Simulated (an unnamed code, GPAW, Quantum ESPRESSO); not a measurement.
# Angle-resolved view of monolayer H-TaSe2, part 5 of 10

Wanted: the bands by layer, the work function or ionisation potential, and valence spectra of monolayer H-TaSe2. The plain 1×1 cell leaves out the charge-density wave that the real sheet forms. Spin–orbit coupling is left out of the bands unless a step names it.

From the literature, measured:
- Band energy, upper non-dispersive band, below Fermi level: 0.3 eV (ARPES; MBE-grown monolayer on bilayer graphene; 10 K; Weak non-dispersive state, seen in the graphene K-point spectrum and overlapping graphene pi bands; charge density wave phase). “Controlling structure and interfacial interaction of monolayer TaSe2 on bilayer graphene”, 2024, pmc:11018566.
- Band energy, first non-dispersive CDW state, below Fermi level: 0.3 eV (ARPES; MBE monolayer on bilayer graphene; Weak non-dispersive feature seen near graphene K point, overlapping graphene pi bands; charge-density-wave phase on a substrate.). “Controlling structure and interfacial interaction of monolayer TaSe2 on bilayer graphene”, 2024, arxiv:2407.19207.

unnamed code, Quantum ESPRESSO 7.5 and GPAW 26.7.0; DFT, LDA, plane-wave PAW, default files, scalar-relativistic (the session's first sound run).

So far, work function, upper face (eV): step 3 (relaxing the atoms) 5.52; step 4 (bands by layer) 5.62.

## (5) The same cell in Quantum ESPRESSO

This step: DFT, LDA, plane waves, ultrasoft GBRV pseudopotentials, scalar-relativistic (Quantum ESPRESSO 7.5).

The main run's cell is run in Quantum ESPRESSO, with other potentials, to see which digits hang on the program.

File scf.in:

```
&control
  calculation = 'scf'
  prefix = 'pes'
  outdir = './tmp'
  pseudo_dir = './pp'
  tprnfor = .true.
  tefield = .true.
  dipfield = .true.
/
&system
  ibrav = 0
  nat = 3
  ntyp = 2
  ecutwfc = 40.0
  ecutrho = 200.0
  occupations = 'smearing'
  nbnd = 21
  smearing = 'fd'
  degauss = 0.00147
  nspin = 2
  starting_magnetization(2) = -0.046
  edir = 3
  emaxpos = 0.98
  eopreg = 0.04
  eamp = 0.0
/
&electrons
  conv_thr = 3e-09
  mixing_beta = 0.3
  electron_maxstep = 120
  mixing_mode = 'local-TF'
/
ATOMIC_SPECIES
Se 78.9710 se_lda_v1.uspp.F.UPF
Ta 180.9479 ta_lda_v1.uspp.F.UPF
CELL_PARAMETERS angstrom
 3.362247143 0.000000000 -0.000000000
 -1.681123572 2.911791440 0.000000000
 -0.000000000 0.000000000 18.446820000
ATOMIC_POSITIONS crystal
Se 0.333333333 0.666666667 0.593075496
Ta 0.666666667 0.333333333 0.502998548
Se 0.333333333 0.666666667 0.412922520
K_POINTS automatic
12 12 1 0 0 0
```

Command:

```
$ OMP_NUM_THREADS=1 mpirun -n 8 pw.x -nk 8 -in scf.in > scf.out
```

Log:

```text
Program PWSCF v.7.5 starts

     This program is part of the open-source Quantum ESPRESSO suite
     for quantum simulation of materials; please cite
         "P. Giannozzi et al., J. Phys.:Condens. Matter 21 395502 (2009);
         "P. Giannozzi et al., J. Phys.:Condens. Matter 29 465901 (2017);
         "P. Giannozzi et al., J. Chem. Phys. 152 154105 (2020);
          URL
     in publications or presentations arising from this work. More details at

     Parallel version (MPI & OpenMP), running on       8 processor cores
     Number of MPI processes:                 8
     Threads/MPI process:                     1

     MPI processes distributed on     1 nodes
     174879 MiB available memory on the printing compute node when the environment starts

     Current dimensions of program PWSCF are:
     Max number of different atomic species (ntypx) = 10
     Max number of k-points (npk) =  40000
     Max angular momentum in pseudopotentials (lmaxx) =  4
     Presently no symmetry can be used with electric field

     K-points division:     npool     =       8
     Subspace diagonalization in iterative solution of the eigenvalue problem:
     a serial algorithm will be used

     G-vector sticks info
     --------------------
     sticks:   dense  smooth     PW     G-vecs:    dense   smooth      PW
     Sum         559     439    151                58303    41583    8115

     Using Slab Decomposition

     bravais-lattice index     =            0
     lattice parameter (alat)  =       6.3537  a.u.
     unit-cell volume          =    1218.7314 (a.u.)^3
     number of atoms/cell      =            3
     number of atomic types    =            2
     number of electrons       =        25.00
     number of Kohn-Sham states=           21
     kinetic-energy cutoff     =      40.0000  Ry
     charge density cutoff     =     200.0000  Ry
     scf convergence threshold =      3.0E-09
     mixing beta               =       0.3000
     number of iterations used =            8  local-TF  mixing
     Exchange-correlation= SLA  PZ   NOGX NOGC
                           (   1   1   0   0   0   0   0)

     celldm(1)=   6.353726  celldm(2)=   0.000000  celldm(3)=   0.000000
     celldm(4)=   0.000000  celldm(5)=   0.000000  celldm(6)=   0.000000

     crystal axes: (cart. coord. in units of alat)
               a(1) = (   1.000000   0.000000  -0.000000 )
               a(2) = (  -0.500000   0.866025   0.000000 )
               a(3) = (  -0.000000   0.000000   5.486456 )

     reciprocal axes: (cart. coord. in units 2 pi/alat)
               b(1) = (  1.000000  0.577350  0.000000 )
               b(2) = ( -0.000000  1.154701 -0.000000 )
               b(3) = (  0.000000  0.000000  0.182267 )

     PseudoPot. # 1 for Se read from file:
     ./pp/se_lda_v1.uspp.F.UPF
     Pseudo is Ultrasoft + core correction, Zval =  6.0
     Generated by new atomic code, or converted to UPF format
     Using radial grid of  877 points,  6 beta functions with:
                l(1) =   0
                l(2) =   0
                l(3) =   1
                l(4) =   1
                l(5) =   2
                l(6) =   2
     Q(r) pseudized with  8 coefficients,  rinner =    1.300   1.300   1.300
                                                       1.300   1.300

     PseudoPot. # 2 for Ta read from file:
     ./pp/ta_lda_v1.uspp.F.UPF
     Pseudo is Ultrasoft + core correction, Zval = 13.0
     Generated by new atomic code, or converted to UPF format
     Using radial grid of  921 points,  7 beta functions with:
                l(1) =   0
                l(2) =   0
                l(3) =   1
                l(4) =   1
                l(5) =   2
                l(6) =   2
                l(7) =   3
     Q(r) pseudized with  6 coefficients,  rinner =    1.300   1.300   1.300
                                                       1.300   1.300   1.300
                                                       1.300

     atomic species   valence    mass     pseudopotential
     Se                6.00    78.97100     Se( 1.00)
     Ta               13.00   180.94790     Ta( 1.00)

     Starting magnetic structure
     atomic species   magnetization
     Se              0.000
     Ta             -0.046

     No symmetry found

   Cartesian axes

     site n.     atom                  positions (alat units)
         1        Se     tau(   1) = (  -0.0000000   0.5773503   3.2538824  )
         2        Ta     tau(   2) = (   0.5000000   0.2886751   2.7596793  )
         3        Se     tau(   3) = (  -0.0000000   0.5773503   2.2654811  )

     number of k points=    74  Fermi-Dirac smearing, width (Ry)=  0.0015
                       cart. coord. in units 2pi/alat
        k(    1) = (   0.0000000   0.0000000   0.0000000), wk =   0.0069444
        k(    2) = (   0.0000000   0.0962250   0.0000000), wk =   0.0138889
        k(    3) = (   0.0000000   0.1924501   0.0000000), wk =   0.0138889
        k(    4) = (   0.0000000   0.2886751   0.0000000), wk =   0.0138889
        k(    5) = (   0.0000000   0.3849002   0.0000000), wk =   0.0138889
        k(    6) = (   0.0000000   0.4811252   0.0000000), wk =   0.0138889
        k(    7) = (   0.0000000  -0.5773503   0.0000000), wk =   0.0069444
        k(    8) = (   0.0833333   0.0481125   0.0000000), wk =   0.0138889
        k(    9) = (   0.0833333   0.1443376   0.0000000), wk =   0.0138889
        k(   10) = (   0.0833333   0.2405626   0.0000000), wk =   0.0138889
        k(   11) = (   0.0833333   0.3367877   0.0000000), wk =   0.0138889
        k(   12) = (   0.0833333   0.4330127   0.0000000), wk =   0.0138889
        k(   13) = (   0.0833333   0.5292377   0.0000000), wk =   0.0138889
        k(   14) = (   0.0833333  -0.5292377   0.0000000), wk =   0.0138889
        k(   15) = (   0.0833333  -0.4330127   0.0000000), wk =   0.0138889
        k(   16) = (   0.0833333  -0.3367877   0.0000000), wk =   0.0138889
[...]
k(   67) = (   0.4166667   0.1443376   0.0000000), wk =   0.0138889
        k(   68) = (  -0.5000000  -0.2886751   0.0000000), wk =   0.0069444
        k(   69) = (  -0.5000000  -0.1924501   0.0000000), wk =   0.0138889
        k(   70) = (  -0.5000000  -0.0962250   0.0000000), wk =   0.0138889
        k(   71) = (  -0.5000000  -0.0000000   0.0000000), wk =   0.0138889
        k(   72) = (  -0.5000000   0.0962250   0.0000000), wk =   0.0138889
        k(   73) = (  -0.5000000   0.1924501   0.0000000), wk =   0.0138889
[...]
absolute magnetization    =     0.01 Bohr mag/cell

     iteration #  8     ecut=    40.00 Ry     beta= 0.30
     Davidson diagonalization with overlap
     ethr =  1.42E-06,  avg # of iterations =  5.3

     negative rho (up, down):  4.823E-02 4.809E-02

[...]

     total energy              =    -228.46640542 Ry
     estimated scf accuracy    <       0.00010617 Ry

     total magnetization       =    -0.00 Bohr mag/cell
     absolute magnetization    =     0.00 Bohr mag/cell

     iteration #  9     ecut=    40.00 Ry     beta= 0.30
     Davidson diagonalization with overlap
     ethr =  4.25E-07,  avg # of iterations =  4.6

     negative rho (up, down):  4.838E-02 4.840E-02

[...]

     total energy              =    -228.46648489 Ry
     estimated scf accuracy    <       0.00006872 Ry

     total magnetization       =    -0.00 Bohr mag/cell
     absolute magnetization    =     0.00 Bohr mag/cell

     iteration # 10     ecut=    40.00 Ry     beta= 0.30
     Davidson diagonalization with overlap
     ethr =  2.75E-07,  avg # of iterations =  4.5

     negative rho (up, down):  4.817E-02 4.819E-02

[...]

     total energy              =    -228.46650078 Ry
     estimated scf accuracy    <       0.00000497 Ry

     total magnetization       =    -0.00 Bohr mag/cell
     absolute magnetization    =     0.00 Bohr mag/cell

     iteration # 11     ecut=    40.00 Ry     beta= 0.30
     Davidson diagonalization with overlap
     ethr =  1.99E-08,  avg # of iterations =  4.8

     negative rho (up, down):  4.820E-02 4.820E-02

[...]

     total energy              =    -228.46650377 Ry
     estimated scf accuracy    <       0.00000099 Ry

     total magnetization       =    -0.00 Bohr mag/cell
     absolute magnetization    =     0.00 Bohr mag/cell

     iteration # 12     ecut=    40.00 Ry     beta= 0.30
     Davidson diagonalization with overlap
     ethr =  3.95E-09,  avg # of iterations =  2.0

     negative rho (up, down):  4.820E-02 4.820E-02

     Adding external electric field

     Computed dipole along edir(3) :
        Dipole               -0.0005 Ry au,         -0.0014 Debye
        Dipole field         -0.0000 Ry au,

        Potential amp.        0.0004 Ry
        Total length         33.4651 bohr

     Adding external electric field

     Computed dipole along edir(3) :
        Dipole               -0.0005 Ry au,         -0.0014 Debye
        Dipole field         -0.0000 Ry au,

        Potential amp.        0.0004 Ry
        Total length         33.4651 bohr

     total energy              =    -228.46650395 Ry
     estimated scf accuracy    <       0.00000026 Ry

     total magnetization       =    -0.00 Bohr mag/cell
     absolute magnetization    =     0.00 Bohr mag/cell

     iteration # 13     ecut=    40.00 Ry     beta= 0.30
     Davidson diagonalization with overlap
     ethr =  1.05E-09,  avg # of iterations =  2.4

     negative rho (up, down):  4.820E-02 4.820E-02

     Adding external electric field

     Computed dipole along edir(3) :
        Dipole               -0.0004 Ry au,         -0.0011 Debye
        Dipole field         -0.0000 Ry au,

        Potential amp.        0.0003 Ry
        Total length         33.4651 bohr

     Adding external electric field

     Computed dipole along edir(3) :
        Dipole               -0.0004 Ry au,         -0.0011 Debye
        Dipole field         -0.0000 Ry au,

        Potential amp.        0.0003 Ry
        Total length         33.4651 bohr

     total energy              =    -228.46650399 Ry
     estimated scf accuracy    <       0.00000002 Ry

     total magnetization       =    -0.00 Bohr mag/cell
     absolute magnetization    =     0.00 Bohr mag/cell

     iteration # 14     ecut=    40.00 Ry     beta= 0.30
     Davidson diagonalization with overlap
     ethr =  8.13E-11,  avg # of iterations =  3.8

     negative rho (up, down):  4.820E-02 4.820E-02

     Adding external electric field

     Computed dipole along edir(3) :
        Dipole               -0.0001 Ry au,         -0.0004 Debye
        Dipole field         -0.0000 Ry au,

        Potential amp.        0.0001 Ry
        Total length         33.4651 bohr

     Adding external electric field

     Computed dipole along edir(3) :
        Dipole               -0.0001 Ry au,         -0.0004 Debye
        Dipole field         -0.0000 Ry au,

        Potential amp.        0.0001 Ry
        Total length         33.4651 bohr

     total energy              =    -228.46650399 Ry
     estimated scf accuracy    <       0.00000001 Ry

     total magnetization       =    -0.00 Bohr mag/cell
     absolute magnetization    =     0.00 Bohr mag/cell

     iteration # 15     ecut=    40.00 Ry     beta= 0.30
     Davidson diagonalization with overlap
     ethr =  5.62E-11,  avg # of iterations =  2.0

     negative rho (up, down):  4.820E-02 4.820E-02

     Adding external electric field

     Computed dipole along edir(3) :
        Dipole                0.0000 Ry au,          0.0000 Debye
        Dipole field          0.0000 Ry au,

        Potential amp.       -0.0000 Ry
        Total length         33.4651 bohr

     Adding external electric field

     Computed dipole along edir(3) :
        Dipole                0.0000 Ry au,          0.0000 Debye
        Dipole field          0.0000 Ry au,

        Potential amp.       -0.0000 Ry
        Total length         33.4651 bohr

     Magnetic moment per site  (integrated on atomic sphere of radius R)
     atom   1 (R=0.313)  charge=  3.9763  magn= -0.0000
     atom   2 (R=0.313)  charge=  9.8821  magn= -0.0000
     atom   3 (R=0.313)  charge=  3.9765  magn= -0.0000

     End of self-consistent calculation

     Number of k-points >= 100: set verbosity='high' to print the bands.

     the Fermi energy is    -0.2983 ev

!    total energy              =    -228.46650400 Ry
     estimated scf accuracy    <          2.1E-09 Ry
     smearing contrib. (-TS)   =      -0.00021465 Ry
     internal energy E=F+TS    =    -228.46628935 Ry

     The total energy is F=E-TS. E is the sum of the following terms:
     one-electron contribution =    -781.52726549 Ry
     hartree contribution      =     391.64925419 Ry
     xc contribution           =    -100.77986279 Ry
     ewald contribution        =     262.19158475 Ry
     electric field correction =       0.00000000 Ry

     total magnetization       =    -0.00 Bohr mag/cell
     absolute magnetization    =     0.00 Bohr mag/cell

     convergence has been achieved in  15 iterations

     negative rho (up, down):  4.820E-02 4.820E-02

     Forces acting on atoms (cartesian axes, Ry/au):

     atom    1 type  1   force =     0.00000002   -0.00000007    0.00509845
     atom    2 type  2   force =    -0.00000000    0.00000012    0.00001360
     atom    3 type  1   force =    -0.00000002   -0.00000005   -0.00511205

     Total force =     0.007220     Total SCF correction =     0.000086

     XML data file, charge density, pseudopotentials, collected wavefunctions

     Called by init_run:

     Called by electrons:

     Called by c_bands:

     Called by *egterg:

     Called by h_psi:

     General routines

     Parallel routines

=------------------------------------------------------------------------------=
   JOB DONE.
=------------------------------------------------------------------------------=
```

Numbers from this step:

| Property | Result |
| --- | --- |
| free energy | -3108.4451 eV |
| Fermi energy | -0.2983 eV |

## (6) Quantum ESPRESSO: planar potential

pp.x writes the bare plus Hartree potential and average.x takes its planar mean, whose flat part in the vacuum is the vacuum level.

File pp.in:

```
&inputpp
  prefix = 'pes'
  outdir = './tmp'
  filplot = 'v.dat'
  plot_num = 11
/
```

File average.in:

```
1
v.dat
1.0
400
3
3.779
```

Command:

```
$ OMP_NUM_THREADS=1 pp.x -in pp.in > pp.out
$ OMP_NUM_THREADS=1 average.x < average.in > average.out
```

Log:

```text
[banner, memory and clock lines left out]
Program POST-PROC v.7.5 starts

          URL

     ./tmp/pes.save/

     IMPORTANT: XC functional enforced from input :
     Exchange-correlation= PZ
                           (   1   1   0   0   0   0   0)
     Any further DFT definition will be discarded
     Please, verify this is what you really want

     G-vector sticks info

     negative rho (up, down):  4.820E-02 4.820E-02

     Adding external electric field

     Computed dipole along edir(3) :
        Dipole                0.0000 Ry au,          0.0000 Debye
        Dipole field          0.0000 Ry au,

        Potential amp.       -0.0000 Ry
        Total length         33.4651 bohr

     Adding external electric field

     Computed dipole along edir(3) :
        Dipole                0.0000 Ry au,          0.0000 Debye
        Dipole field          0.0000 Ry au,

        Potential amp.       -0.0000 Ry
        Total length         33.4651 bohr

     Calling punch_plot, plot_num =  11

     Adding external electric field

     Computed dipole along edir(3) :
        Dipole                0.0000 Ry au,          0.0000 Debye
        Dipole field          0.0000 Ry au,

        Potential amp.       -0.0000 Ry
        Total length         33.4651 bohr

     Writing data to file  v.dat
     Message from routine chdens:
     namelist plot not found or invalid, exiting

Note: The following floating-point exceptions are signalling: IEEE_DENORMAL
```

Numbers from this step:

* work function, upper face: 5.629 eV
* work function, lower face: 5.629 eV

From the Fermi level. Table of planar mean, electrostatic potential by z:

z (Å), planar mean, electrostatic potential (eV) and a bar from the least value:
```
      0.0        5.6 ##############################
      0.5        5.6 ##############################
      1.0        5.6 ##############################
      1.5        5.6 ##############################
      2.0        5.6 ##############################
      2.5        5.6 ##############################
      3.0        5.6 ##############################
      3.5        5.6 ##############################
      4.0        5.6 ##############################
      4.5        5.6 ##############################
      5.0        5.6 ##############################
      5.5        5.5 ##############################
      6.0        5.2 #############################
      6.5        3.8 ###########################
      7.0       -2.5 ##################
      7.5      -14.5 #
      8.0      -10.5 #######
      8.5       -4.9 ###############
      9.0       -6.0 #############
      9.5       -6.0 #############
     10.0       -5.1 ###############
     10.5       -9.3 ########
     11.0      -15.1 
     11.5       -4.0 ################
     12.0        3.5 ###########################
     12.5        5.2 #############################
     13.0        5.5 ##############################
     13.5        5.6 ##############################
     14.0        5.6 ##############################
     14.5        5.6 ##############################
     15.0        5.6 ##############################
     15.5        5.6 ##############################
     16.0        5.6 ##############################
     16.5        5.6 ##############################
     17.0        5.6 ##############################
     17.5        5.6 ##############################
     18.0        5.6 ##############################
```

[end of part 5 of 10]

[Logs are printed without paths, hosts, clocks, repeated set-up lines and the standing remarks that a program may print on its own settings, such as how far it seeks lower states.]

[Hosts, paths, dates, database ids (printed as entryN), source tags and the programs' standing remarks are cut or masked in the printed files.]

[Maps of the electrostatic potential energy from the unnamed code leave out the sawtooth potential of an applied field or a dipole correction, so their vacuum need not be flat; work functions include it.]
